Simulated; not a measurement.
# Bands by layer and vacuum level of the (001) face of NaBi (6-atom slab), part 2 of 5

Aim: the bands that angle-resolved photoemission would see on the (001) face of NaBi (6-atom slab), and the vacuum level.

DFT, PBEsol, plane-wave PAW, default files, scalar-relativistic (the session's first sound run).

So far, work function, upper face (eV): step 3 (relaxation) 4.75.

## 4. Layer-resolved bands, DOS and potential

This is the main run. States are solved along the surface zone's path and weighed by where they lie along the normal, since photoemission sees the top layers.

input.yaml reads:

```yaml
crystal:
  lattice:
    - [3.40520362, 0.0, 0.0]
    - [0.0, 3.40520362, 0.0]
    - [0.0, 0.0, 28.16784655]
  atoms:
    - { symbol: Bi, position: [1.0, 1.0, 0.715946881] }
    - { symbol: Na, position: [0.5, 0.5, 0.6289978688] }
    - { symbol: Bi, position: [1.0, 1.0, 0.5422788249] }
    - { symbol: Na, position: [0.5, 0.5, 0.456802354] }
    - { symbol: Bi, position: [1.0, 1.0, 0.370407063] }
    - { symbol: Na, position: [0.5, 0.5, 0.284011772] }
kpoints:
  mp_grid: { grid: [12, 12, 1] }
scf:
  occupations: { method: fermi_dirac, width: 0.05 }
  n_extra_bands: 8
hamiltonian:
  xc: pbesol
  pseudopotentials: { kind: paw }
output:
  forces: true
  write_potential: true
  volumetric_format: []
  efg: { contact_densities: true }
  dos:
    projected: true
    de: 0.05
    e_range: [-30, 12]
    method: { smearing: { sigma: 0.15, scheme: gaussian } }
  eigenstates:
    kpoints:
      - [0.5, 0.5, 0.0]
      - [0.475, 0.475, 0.0]
      - [0.45, 0.45, 0.0]
      - [0.425, 0.425, 0.0]
      - [0.4, 0.4, 0.0]
      - [0.375, 0.375, 0.0]
      # [... 40 more points ...]
      - [0.5, 0.42857143, 0.0]
      - [0.5, 0.46428571, 0.0]
    e_range: [-8.0, 4.0]
    unfold:
      supercell_matrix: [[1, 0, 0], [0, 1, 0], [0, 0, 1]]
      layers:
        axis: 3
        edges: [0.142006, 0.413605, 0.435204, 0.564796, 0.586395, 0.857994]
efield:
  axis: 3
  dipole_correction: true
```

On the command line:

```sh
dft run input.yaml --threads 4 --pin off --max-ram 8192MiB --backend cpu --events-out ev --progress --plain --runs-dir out
```

Numbers of over 12 decimals in the logs are rounded to 6 here.

Log:

```text
[...]
Bi: output.efg is read without spin–orbit coupling, which moves field gradients at and beside such atoms by some per cent and up to a factor of two; PAW files take it under magnetization.noncollinear and magnetization.spin_orbit
[...]
Crystal: 6 atoms, lattice volume = 326.618 Å³
Basis set: ecut = 420 eV, 6411 PW (Γ), exchange–correlation on 48×48×384 points (8 copies of the dense FFT grid, shifted against one another)
Bands: 44, of which v1, the nominal top of the filled ones, is band 36 counted from 1 (35 counted from 0)
Symmetry: 8 space group operations
[...]
k-points: 28 of 144
[...]
SCF iter   1: F=—  HF=-41154.666739 eV  |F-HF|=—  |Δ(HF+E_count)|=         —  Δρ=2.70e-3  dr2=6.64e-1  ethr=1.77e-3  p=-0.079 e·Å  D=-4.38e-2 V/Å  ΔV_dip=1.23 eV  dr2_dipole=6.49e-1  V_vac-E_F(+/−)=4.65/3.43 eV  ⟨swp⟩=10.5  Hψ=6128  notcnv=0  defer=8
[...]
SCF iter   9: F=-41154.622222 eV  HF=-41154.622222 eV  |F-HF|=2.71e-8  |Δ(HF+E_count)|=   3.46e-9  Δρ=3.92e-7  dr2=1.39e-8  ethr=1.39e-10  p=-0.118 e·Å  D=-6.54e-2 V/Å  ΔV_dip=1.84 eV  dr2_dipole=1.47e-8  V_vac-E_F(+/−)=4.80/2.96 eV  ⟨swp⟩=8.7  Hψ=7456  notcnv=0
[...]
SCF 1 converged in 9 iterations: F = -41154.622222 eV  dr2 = 1.39e-8
[...]
efield: sawtooth ramp at fractional position 0.9500 (kept from the solve that this one continues, or follows in the run), width 0.1000; the density the first Hamiltonian is built on has a dipole p = -0.118 e·Å; the dipole correction subtracts the counter field D = -6.54e-2 V/Å, which shifts the + side's vacuum level by +1.84 eV against the − side's; the planar-averaged density in the ramp window peaks in size at 1.5e-5 e/Å³
[...]
SCF converged after 9 iterations
Free energy (F): -41154.622222 eV
[...]
Internal energy: -41154.600694 eV  (E = F + TS)
E sigma→0 (E₀):  -41154.611458 eV
Entropy (-TS):   -0.021529 eV (-3.588 meV/atom)
Fermi energy:    2.144722 eV
Dipole field:    D = -0.065544 V/Å  (p = -0.118307 e·Å, saw-weighted, corrected)
Work function:   Φ+ = 4.8015 eV   Φ− = 2.9551 eV
[...]
--- Forces (eV/Å), atoms counted from 1 ---
  atom   1  Bi     0.00000000     0.00000000    -0.00487798
  atom   2  Na    -0.00000000     0.00000000     0.05358211
  atom   3  Bi     0.00000000     0.00000000    -0.02784945
  atom   4  Na     0.00000000     0.00000000     0.01474927
  atom   5  Bi    -0.00000000     0.00000000    -0.24097781
  atom   6  Na     0.00000000     0.00000000     0.20539001
  max |Σ_I F_I| component: 1.61e-5 eV/Å
--- PAW observables at the nuclei: V_zz in 10²¹ V/m², potentials from the cell's mean, atoms counted from 1 ---
  atom   1  Bi V_zz =   -43.869386   η = 0.0000   by run symmetry: allowed
            electrostatic potential = -17821.025454 V   contact ρ = 17883869.498773 e/Å³
  atom   2  Na V_zz =    -0.284983   η = 0.0000   by run symmetry: allowed
            electrostatic potential = -973.761884 V   contact ρ = 5876.983843 e/Å³
  atom   3  Bi V_zz =   -69.646281   η = 0.0000   by run symmetry: allowed
            electrostatic potential = -17820.941848 V   contact ρ = 17883809.135481 e/Å³
  atom   4  Na V_zz =    -0.322262   η = 0.0000   by run symmetry: allowed
            electrostatic potential = -973.495855 V   contact ρ = 5877.017335 e/Å³
  atom   5  Bi V_zz =   -61.392023   η = 0.0000   by run symmetry: allowed
            electrostatic potential = -17820.882418 V   contact ρ = 17883830.806315 e/Å³
  atom   6  Na V_zz =    +0.252543   η = 0.0000   by run symmetry: allowed
            electrostatic potential = -972.774295 V   contact ρ = 5877.613904 e/Å³
--- Band table (eV; the first three rows and the last of 28) ---
  k-point 0: bands = [... 32 lower, 0.1044, 1.3813, 3.6292, 4.6480, 5.0834, 5.0834, 5.2062, 5.2062, ... 4 higher]
  k-point 1: bands = [... 32 lower, 0.1870, 1.4635, 3.5892, 4.1172, 4.2283, 4.6283, 4.8423, 5.1671, ... 4 higher]
  k-point 2: bands = [... 32 lower, 0.4251, 1.6667, 2.3170, 2.4521, 2.9758, 4.0880, 5.0351, 5.4082, ... 4 higher]
  k-point 27: bands = [... 32 lower, -0.2742, -0.2742, 0.2355, 0.2355, 2.1967, 2.8926, 3.7344, 4.6190, ... 4 higher]
```

It took 25 s on 4 threads of Arm Neoverse V2, shared host; peak memory 0.97 GiB; 95 s of CPU time.

Numbers from this step:

```yaml
free_energy: -41154.6222 eV
energy_at_zero_smearing: -41154.6115 eV
smearing_term_ts: 0.02153 eV
fermi_energy: 2.145 eV
zero_of_energy: Fermi level
share_of_occupied_states_in_no_projected_shell: 0.0035 of the occupied states in the window
dos_at_the_fermi_level: 2.684 states/eV/cell
work_function_upper_face: 4.800 eV
work_function_lower_face: 2.957 eV
```

A(k,E), total over k along the path and E. Zero: Fermi level.

Ten even steps from '_' (0.0 eV⁻¹) to '@' (7.3 eV⁻¹), each cell a mean:
```
::--::______......::==%%@@##++--..__::..__....::__==::----::
--..__..______..::..**##--==..__..::....::__..++++..::__..--
________..________++**____..--::..____..--==------..________
::::..____..____::**--::::::--________..::::::::--____..::::
..__....__......**==________....____....________::::....__..
..::......__..##**____________::__....__________..==....::..
::::......::==**::____________----..____..::::::..::--..::::
____::..::++%%==..::::......::::::__..::..______..::==::____
______--++##==::________..______--::..__..::::::..::==..____
__..==++%%**..__::..__________..==::..::..__..::::____==::__
==++**%%==::....____..::::::..____==::::::::..________--**++
@@%%++______....::..____________::--==____________..::::**@@
______________......::::::::::....::--..________::::----____
________________..::..______..::..__..--::::::::--==..______
____________________..::::::..________::==--====::__________
________________________________________....________________
____________________________________________________________
____________________________________________________________
____________________________________________________________
____________________________________________________________
____________________________________________________________
____________________________________________________________
```
Columns: k along the path (Å⁻¹) from 0 to 3.15; rows upwards: E (eV) from -7.7 to 3.18.

A(k,E), top over k along the path and E. Zero: Fermi level.

Ten even steps from '0' (0.0 eV⁻¹) to '9' (3.3 eV⁻¹), each cell a mean:
```
000000100156121100210103010000
000000001261121001011012300000
000000000620003100001110100000
331000005411112100000000200133
102200026000000000000000043201
111120161000000300000000231111
001113720000000020002334213000
000029510000000010232000114100
000383120000000034201111001300
128931103200000233110000000241
993100110023332102200000000379
000000001000000011400000025200
000000000111111100030001430000
000000000000000000014544000000
000000000000000000000000000000
000000000000000000000000000000
000000000000000000000000000000
000000000000000000000000000000
000000000000000000000000000000
000000000000000000000000000000
000000000000000000000000000000
000000000000000000000000000000
```
Columns: k along the path (Å⁻¹) from 0 to 3.15; rows upwards: E (eV) from -7.7 to 3.18.

A(k,E), middle over k along the path and E. Zero: Fermi level.

Values in eV⁻¹, 12 rows by 16 columns, each cell a mean:
```
0.72 0.16 0.01 0.22 0.23 0.55 1.74 0.95 0.19 0.41 0.24 0.12 0.55 0.36 0.35 0.73
0.17 0.02 0.04 0.01 0.23 1.14 0.29 0.62 0.26 0.04 0.29 0.42 0.58 0.23 0.03 0.17
0.19 0.18 0.06 0.07 0.91 0.37 0.06 0.27 0.14 0.03 0.06 0.10 0.04 0.41 0.18 0.19
0.34 0.26 0.17 0.64 0.77 0.03 0.01 0.02 0.30 0.05 0.09 0.16 0.18 0.59 0.33 0.34
0.03 0.25 0.72 1.21 0.12 0.06 0.07 0.07 0.40 0.23 0.17 0.19 0.21 0.44 0.59 0.03
0.23 1.25 1.49 0.30 0.15 0.17 0.18 0.17 0.26 0.47 0.35 0.35 0.31 0.07 0.51 0.39
1.45 0.48 0.04 0.25 0.25 0.16 0.11 0.14 0.20 0.75 0.19 0.02 0.02 0.10 0.74 1.33
0.02 0.01 0.01 0.01 0.20 0.33 0.39 0.34 0.29 0.12 0.72 0.43 0.74 0.76 0.12 0.02
0.01 0.01 0.00 0.00 0.01 0.01 0.03 0.02 0.01 0.01 0.11 0.41 0.16 0.02 0.01 0.01
0.00 0.00 0.00 0.00 0.00 0.00 0.00 0.00 0.00 0.00 0.01 0.01 0.01 0.00 0.00 0.00
0.00 0.00 0.00 0.00 0.00 0.00 0.00 0.00 0.00 0.00 0.00 0.00 0.00 0.00 0.00 0.00
0.00 0.00 0.00 0.00 0.00 0.00 0.00 0.00 0.00 0.00 0.00 0.00 0.00 0.00 0.00 0.00
```
Columns: k along the path (Å⁻¹) from 0 to 3.15; rows upwards: E (eV) from -7.7 to 3.18.

A(k,E), bottom over k along the path and E. Zero: Fermi level.

Values in eV⁻¹, 12 rows by 16 columns, each cell a mean:
```
0.93 0.91 0.05 0.27 0.40 0.75 2.22 1.45 0.55 0.50 0.43 0.29 0.98 1.30 1.01 0.94
0.10 0.07 0.75 0.03 0.26 1.55 0.43 0.82 0.34 0.05 0.62 1.55 1.66 0.65 0.05 0.10
0.38 0.10 0.16 0.78 1.07 0.55 0.08 0.35 0.18 0.37 0.78 0.39 0.10 0.39 0.11 0.38
0.41 0.47 0.14 0.66 1.63 0.21 0.04 0.08 0.85 0.58 0.06 0.07 0.08 0.64 0.53 0.41
0.03 0.30 0.82 1.46 0.16 0.63 0.79 0.78 0.72 0.13 0.22 0.37 0.43 0.69 0.66 0.03
0.14 1.10 1.91 0.57 0.15 0.11 0.11 0.11 0.26 0.62 0.52 0.43 0.37 0.09 0.64 0.28
1.86 0.89 0.05 0.31 0.44 0.36 0.22 0.32 0.42 0.94 0.18 0.02 0.02 0.06 0.76 1.77
0.03 0.02 0.01 0.01 0.25 0.42 0.56 0.46 0.36 0.20 0.79 0.26 0.71 0.92 0.26 0.03
0.01 0.01 0.01 0.01 0.01 0.02 0.04 0.03 0.01 0.01 0.21 0.71 0.35 0.03 0.01 0.01
0.00 0.00 0.00 0.00 0.00 0.00 0.01 0.01 0.00 0.00 0.01 0.01 0.01 0.01 0.00 0.00
0.00 0.00 0.00 0.00 0.00 0.00 0.00 0.00 0.00 0.00 0.00 0.00 0.00 0.00 0.00 0.00
0.00 0.00 0.00 0.00 0.00 0.00 0.00 0.00 0.00 0.00 0.00 0.00 0.00 0.00 0.00 0.00
```
Columns: k along the path (Å⁻¹) from 0 to 3.15; rows upwards: E (eV) from -7.7 to 3.18.

Peaks of A(k,E) at the labelled points: for each region the eleven nearest the zero at most, each over 6 % of that point's highest, and the highest may be left out; weight and spread sum the levels within three half widths or 0.3 eV, so near peaks share levels. Peaks of the spectral function, the first 40 of 86 rows:

| point | weight on | E (eV) | A (1/eV) | weight near the peak | rms spread of levels (eV) |
| --- | --- | --- | --- | --- | --- |
| M | total | -2.56 | 14.23 | 4 | 0.071 |
| M | total | -2.42 | 14.3 | 4 | 0.071 |
| M | total | -1.9 | 12.51 | 2 | 0 |
| M | total | 0.06 | 6.272 | 1 | 0 |
| M | total | 0.74 | 6.294 | 1 | 0 |
| M | total | 1.58 | 6.214 | 1 | 0 |
| M | total | 2.48 | 6.523 | 1 | 0 |
| M | total | 2.78 | 6.62 | 1 | 0 |
| M | top | -2.42 | 0.853 | 0.135 | 0.053 |
| M | top | -1.9 | 12.16 | 1.974 | 0 |
| M | top | 0.06 | 0.894 | 0.14 | 0 |
| M | top | 0.74 | 2.232 | 0.355 | 0 |
| M | top | 1.58 | 4.402 | 0.714 | 0 |
| M | top | 2.78 | 0.77 | 0.114 | 0 |
| M | middle | -2.56 | 3.067 | 1.608 | 0.058 |
| M | middle | -2.42 | 8.319 | 1.608 | 0.058 |
| M | middle | 0.06 | 2.011 | 0.322 | 0 |
| M | middle | 0.74 | 0.966 | 0.152 | 0 |
| M | middle | 1.58 | 1.02 | 0.163 | 0 |
| M | middle | 2.48 | 1.87 | 0.284 | 0 |
| M | middle | 2.78 | 2.847 | 0.437 | 0 |
| M | bottom | -2.56 | 9.864 | 1.882 | 0.056 |
| M | bottom | -2.42 | 3.471 | 1.882 | 0.056 |
| M | bottom | 0.06 | 2.274 | 0.363 | 0 |
| M | bottom | 0.74 | 2.357 | 0.376 | 0 |
| M | bottom | 2.48 | 3.703 | 0.578 | 0 |
| M | bottom | 2.78 | 2.198 | 0.326 | 0 |
| Γ | total | -3.96 | 6.384 | 1 | 0 |
| Γ | total | -3.18 | 6.384 | 1 | 0 |
| Γ | total | -2.04 | 6.398 | 1 | 0 |
| Γ | total | -0.76 | 6.362 | 1 | 0 |
| Γ | total | 1.48 | 6.376 | 1 | 0 |
| Γ | total | 2.5 | 6.667 | 1 | 0 |
| Γ | total | 2.94 | 14.8 | 4 | 0.061 |
| Γ | total | 3.06 | 14.86 | 4 | 0.061 |
| Γ | top | -3.96 | 0.834 | 0.129 | 0 |
| Γ | top | -3.18 | 2.396 | 0.376 | 0 |
| Γ | top | -2.04 | 4.359 | 0.684 | 0 |
| Γ | top | 1.48 | 1.821 | 0.286 | 0 |
| Γ | top | 2.5 | 1.625 | 0.249 | 0 |

The DOS has structure finer than the step of the table below, so its rows give means over 1 eV, whole bins alone (the curve runs from -26.9 to 3.27 eV). Peaks (eV: height): total -24.9: 21.1, -24.2: 23.3, -22.4: 75.0; Bi 6p -1.2: 3.47, -0.7: 2.95, 0.3: 2.78, 0.9: 2.16; Bi 6s -10.2: 2.99; Na 3s 1.4: 1.07, 2.1: 1.02, 2.8: 1.35, 3.2: 1.20; Na 3p* 2.8: 1.63.

* holds the states left over by the projection beside any projected weight of its own. The DOS by E, zero at the Fermi level; means over each step; values in states/eV/cell:

| E (eV) | total | Bi 6p | Bi 6s | Na 3s | Na 3p* | Bi 5d | Na 2p |
| --- | --- | --- | --- | --- | --- | --- | --- |
| -26 | 0 | 0 | 0 | 0 | 0 | 0 | 2.8e-5 |
| -25 | 6.14 | 0.00338 | 2.4e-4 | 0.00215 | 0 | 8.0e-4 | 6.13 |
| -24 | 11.9 | 0.0130 | 9.5e-4 | 0.00410 | 0 | 0.00618 | 11.8 |
| -23 | 7.61 | 0.00287 | 0.00102 | 0.00102 | 1.3e-4 | 7.60 | 0.00189 |
| -22 | 22.4 | 0.00631 | 0.00177 | 0.00234 | 0.00385 | 22.4 | 0.00140 |
| -21 | 0 | 0 | 0 | 0 | 0 | 0 | 0 |
| -20 | 0 | 0 | 0 | 0 | 0 | 0 | 0 |
| -19 | 0 | 0 | 0 | 0 | 0 | 0 | 0 |
| -18 | 0 | 0 | 0 | 0 | 0 | 0 | 0 |
| -17 | 0 | 0 | 0 | 0 | 0 | 0 | 0 |
| -16 | 0 | 0 | 0 | 0 | 0 | 0 | 0 |
| -15 | 0 | 0 | 0 | 0 | 0 | 0 | 0 |
| -14 | 0 | 0 | 0 | 0 | 0 | 0 | 0 |
| -13 | 0 | 0 | 0 | 0 | 0 | 0 | 0 |
| -12 | 0.471 | 0.0148 | 0.381 | 0.0740 | 8.2e-4 | 2.6e-4 | 0 |
| -11 | 2.10 | 0.142 | 1.80 | 0.157 | 0.00358 | 0.00105 | 0 |
| -10 | 2.51 | 0.155 | 2.31 | 0.0414 | 0.00425 | 0.00157 | 0 |
| -9 | 0.896 | 0.0418 | 0.851 | 0.00190 | 0.00113 | 1.9e-4 | 0 |
| -8 | 0.0155 | 1.6e-4 | 0.0153 | 0 | 1.3e-5 | 0 | 0 |
| -7 | 0 | 0 | 0 | 0 | 0 | 0 | 0 |
| -6 | 0 | 0 | 0 | 0 | 0 | 0 | 0 |
| -5 | 0.00191 | 0.00174 | 0 | 1.7e-4 | 4.3e-6 | 0 | 0 |
| -4 | 1.03 | 0.886 | 0.0145 | 0.122 | 0.00490 | 3.1e-4 | 0 |
| -3 | 2.72 | 2.31 | 0.0718 | 0.307 | 0.0241 | 0.00148 | 0 |
| -2 | 3.41 | 2.95 | 0.105 | 0.303 | 0.0523 | 0.00196 | 0 |
| -1 | 3.40 | 2.94 | 0.118 | 0.244 | 0.0989 | 0.00215 | 0 |
| 0 | 2.90 | 2.32 | 0.0973 | 0.345 | 0.129 | 0.00162 | 0 |
| 1 | 2.20 | 1.44 | 0.0680 | 0.528 | 0.163 | 0.00130 | 0 |
| 2 | 2.65 | 1.30 | 0.0664 | 0.741 | 0.545 | 0.00145 | 0 |

Simulated valence spectra by photon energy, shown to 13 eV, since a deeper line would dwarf them at some energies; the 100 % can be that line's tail at the edge; this run's widths, added to any smearing of the DOS itself: Gaussian 0.3 eV, Lorentzian 0.05 eV plus 0.05 an eV of depth. Table of intensity by binding energy, zero at the Fermi level; values in % of the maximum within 13 eV:

| binding energy (eV) | 21.2 eV | 40.8 eV | 100 eV | 1486.7 eV | 5950 eV |
| --- | --- | --- | --- | --- | --- |
| -1.0 | 1.14 | 2.49 | 13.6 | 3.75 | 2.36 |
| -0.5 | 2.33 | 3.66 | 15.1 | 4.84 | 3.39 |
| 0.0 | 44.4 | 44.1 | 50.1 | 38.2 | 36.5 |
| 0.5 | 93.8 | 93.3 | 94.1 | 78.2 | 75.6 |
| 1.0 | 90.4 | 80.7 | 85.6 | 79.0 | 79.0 |
| 1.5 | 94.0 | 82.3 | 89.2 | 84.3 | 84.8 |
| 2.0 | 95.1 | 87.3 | 93.9 | 82.9 | 81.9 |
| 2.5 | 76.3 | 60.6 | 74.8 | 73.2 | 74.2 |
| 3.0 | 65.9 | 55.3 | 69.1 | 62.5 | 62.5 |
| 3.5 | 40.1 | 30.6 | 47.4 | 41.4 | 41.4 |
| 4.0 | 19.0 | 12.3 | 31.6 | 24.1 | 23.8 |
| 4.5 | 4.56 | 5.10 | 24.3 | 9.58 | 7.63 |
| 5.0 | 1.68 | 3.79 | 24.0 | 7.02 | 4.61 |
| 5.5 | 1.09 | 3.57 | 25.0 | 6.88 | 4.28 |
| 6.0 | 0.856 | 3.57 | 26.4 | 7.20 | 4.42 |
| 6.5 | 0.777 | 3.67 | 28.1 | 7.79 | 4.84 |
| 7.0 | 0.809 | 3.84 | 30.2 | 8.73 | 5.59 |
| 7.5 | 0.993 | 4.09 | 32.8 | 10.3 | 6.97 |
| 8.0 | 1.59 | 4.45 | 36.9 | 13.7 | 10.2 |
| 8.5 | 3.97 | 5.21 | 47.2 | 25.5 | 21.7 |
| 9.0 | 8.62 | 6.71 | 62.8 | 48.0 | 45.1 |
| 9.5 | 13.8 | 8.60 | 79.6 | 71.5 | 69.4 |
| 10.0 | 18.5 | 10.3 | 96.4 | 96.0 | 95.0 |
| 10.5 | 17.5 | 10.7 | 95.5 | 95.4 | 95.5 |
| 11.0 | 11.4 | 10.1 | 89.0 | 77.4 | 75.8 |
| 11.5 | - | 8.95 | 78.5 | 55.2 | 52.2 |
| 12.0 | - | 8.42 | 70.1 | 32.2 | 26.9 |
| 12.5 | - | 8.76 | 70.8 | 22.2 | 15.0 |

Maxima picked by a test of local sharpness, so broad peaks and shoulders can be missing; peaks within 0.45 eV of a curve's cut are left out. Valence peaks, by row:

| photon energy (eV) | binding energy (eV) | height (% of the maximum within 13 eV) | main shell | its share (%) |
| --- | --- | --- | --- | --- |
| 21.2 | 10.15 | 18.99 | Bi 6s | 75.71 |
| 21.2 | 1.75 | 97.49 | Bi 6p | 98.74 |
| 21.2 | 0.65 | 100 | Bi 6p | 98.76 |
| 40.8 | 22.3 | 2113 | Bi 5d | 99.37 |
| 40.8 | 1.75 | 90.29 | Bi 6p | 96.54 |
| 40.8 | 0.65 | 100 | Bi 6p | 97.3 |
| 100 | 23.95 | 7563 | Na 2p | 79.36 |
| 100 | 22.35 | 13026 | Bi 5d | 93.66 |
| 100 | 10.2 | 97.98 | Bi 6s | 48.36 |
| 100 | 1.8 | 95.61 | Bi 6p | 73.34 |
| 100 | 0.65 | 100 | Bi 6p | 76.82 |
| 1487 | 22.35 | 3740 | Bi 5d | 99.53 |
| 1487 | 10.25 | 100 | Bi 6s | 85.81 |
| 1487 | 1.65 | 84.68 | Bi 6p | 87.86 |
| 1487 | 1.3 | 84.99 | Bi 6p | 87.81 |
| 1487 | 0.65 | 82.59 | Bi 6p | 87.77 |
| 5950 | 22.4 | 1799 | Bi 5d | 99.92 |
| 5950 | 10.25 | 100 | Bi 6s | 91.38 |
| 5950 | 1.3 | 86.88 | Bi 6p | 90.7 |
| 5950 | 0.65 | 79.74 | Bi 6p | 90.73 |

The planar mean, electrostatic potential oscillates, so the rows of the table below give means over windows of 1 Å about each position, cut where the curve ends. Its maxima inside the range that stand out by 2 % of the span (Å: eV): 9.1: 0.936, 11.9: 0.935, 13.9: 0.961, 16.7: 1.12, 18.8: 1.36, 26.6: 4.80. Its minima: 7.9: -6.70, 10.4: -16.5, 12.9: -6.15, 15.3: -16.5, 17.8: -5.92, 20.1: -16.1.

From the Fermi level. Table of planar mean, electrostatic potential by z; means over each step:

| z (Å) | planar mean, electrostatic potential (eV) |
| --- | --- |
| 0 | 3.71 |
| 1 | 3.23 |
| 2 | 2.96 |
| 3 | 2.95 |
| 4 | 2.94 |
| 5 | 2.84 |
| 6 | 2.33 |
| 7 | 0.249 |
| 8 | -4.94 |
| 9 | 0.115 |
| 10 | -10.3 |
| 11 | -8.23 |
| 12 | -0.103 |
| 13 | -4.15 |
| 14 | -0.0735 |
| 15 | -12.3 |
| 16 | -5.62 |
| 17 | -0.564 |
| 18 | -3.22 |
| 19 | -0.261 |
| 20 | -13.1 |
| 21 | -3.12 |
| 22 | 4.12 |
| 23 | 4.75 |
| 24 | 4.80 |
| 25 | 4.80 |
| 26 | 4.80 |
| 27 | 4.62 |
| 28 | 4.15 |

Sums over each group's atoms; left-over states aren't shared out by site. Site centres, by row:

| group | element | shell | occupied states | centre of occupied part (eV) | centre up to the window's top (eV) |
| --- | --- | --- | --- | --- | --- |
| layer 1 | Bi | 6s | 1.915 | -9.664 | -9.298 |
| layer 1 | Bi | 6p | 3.311 | -1.887 | -0.6985 |
| layer 1 | Bi | 5d | 9.998 | -22.28 | -22.27 |
| layer 2 | Na | 3s | 0.4229 | -4.71 | -0.588 |
| layer 2 | Na | 2p | 5.989 | -23.99 | -23.99 |
| layer 3 | Bi | 6s | 1.887 | -9.888 | -9.358 |
| layer 3 | Bi | 6p | 3.643 | -2.32 | -1.121 |
| layer 3 | Bi | 5d | 9.997 | -22.41 | -22.4 |
| middle | Na | 3s | 0.4012 | -5.141 | -0.2844 |
| middle | Na | 2p | 5.989 | -24.25 | -24.25 |
| other layers | Bi | 6s | 1.917 | -9.835 | -9.485 |
| other layers | Bi | 6p | 3.683 | -2.419 | -1.168 |
| other layers | Bi | 5d | 9.998 | -22.47 | -22.47 |
| other layers | Na | 3s | 0.5928 | -2.472 | 0.1389 |
| other layers | Na | 2p | 5.994 | -24.95 | -24.95 |

(Continued in part 3 of 5.)

[Logs are printed without paths, hosts, clocks, repeated set-up lines and the standing remarks that a program may print on its own settings, such as how far it seeks lower states.]

[Hosts, paths, dates, database ids (printed as entryN), source tags and the programs' standing remarks are cut or masked in the printed files.]

[Maps of the electrostatic potential energy from the program leave out the sawtooth potential of an applied field or a dipole correction, so their vacuum need not be flat; work functions include it.]
